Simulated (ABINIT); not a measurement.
A series of runs on WO3 (Pm-3m).

```xyz
4
Lattice="3.8062 0.0000 0.0000 0.0000 3.8062 0.0000 0.0000 0.0000 3.8062" Properties=species:S:1:pos:R:3 pbc="T T T"
W     0.0000    0.0000    0.0000
O     0.0000    0.0000    1.9031
O     0.0000    1.9031    0.0000
O     1.9031    0.0000    0.0000
```

The cell and positions are those that the Materials Project relaxed with its own functionals (PBE, PBE+U or r2SCAN), kept fixed. Spin-orbit coupling is left out unless a run names it.

One G0W0 run on LDA (4×4×4 mesh, 205 bands, screening to 179.6 eV, Godby-Needs plasmon pole) corrected all points of the mesh. The rows give the lowest empty level at some of them and its correction, each set counted from its own valence top. Program: ABINIT 10.8.3.

```csv
k point,LDA level (eV),correction (eV)
Γ,0.5376,0.856
"(0.250, 0.250, 0.250)",3.246,0.919
"(0.500, 0.500, 0.000)",4.083,1.012
"(0.500, 0.500, 0.500)",5.462,1.058
```

**Question.** Fit the values against the LDA level by a straight line and predict the withheld point, (0.250, 0.250, 0.000) (LDA level = 2.494). How good is the prediction?

Least squares: the means are x = 3.332 and y = 0.961 eV; Σ(x − x̄)(y − ȳ) = 0.5413 and Σ(x − x̄)² = 12.92, so the slope is 0.04191.

correction: 0.822 +0.0419 x eV, with an r.m.s. residual of 0.023 eV. It predicts 0.926 eV; the run gave 0.889 eV, a miss of −0.037 eV, 18 % of the range of the series. The form is too simple for this series.

A rigid shift has slope zero. Here the lowest empty band is stretched by 4.2 %, and over these points the correction spans 0.20 eV.

Limits: not at the basis limit; no spin-orbit coupling; coarse k mesh.

Measured cost of this study's runs, whether or not they are used above (ABINIT, LDA, WO3, 4 atoms, cutoff 36 Ha), all on 4 MPI ranks of Arm Neoverse V2, shared host:

| run | k-mesh | bands | screening cutoff | frequencies | wall time |
| --- | --- | --- | --- | --- | --- |
| SCF | 6×6×6 | – | – | – | 18 s |
| states at fixed density | 4×4×4 | 213 | – | – | 2 min |
| screening | 4×4×4 | 205 | 6.6 Ha | plasmon pole | 1.9 min |
| G0W0 self-energy | 4×4×4 | 205 | 6.6 Ha | plasmon pole | 14 min |

Each time is that of one step. Some steps read the files of earlier runs, which need not all be listed here.

[Paths, hosts, dates, memory and timing lines, banners, echoed tables and standing remarks are left out of the program output.]

[Logs are printed without paths, hosts, clocks, repeated set-up lines and the standing remarks that a program may print on its own settings, such as how far it seeks lower states.]

[Runs of the session that timed out or met a known fault of the program may be left out.]

[Hosts, paths, dates, database ids (printed as entryN), source tags and the programs' standing remarks are cut or masked in the printed files.]

[G0W0 gaps are taken among the corrected bands and points alone; a level outside them can change the order at an edge.]

[Where the unnamed code stands beside ABINIT at settings called matched, ABINIT's density can come from a denser mesh and the files from another edition; pairs whose starting gaps differed by over 0.03 eV were left out, so agreement reads better than it is.]
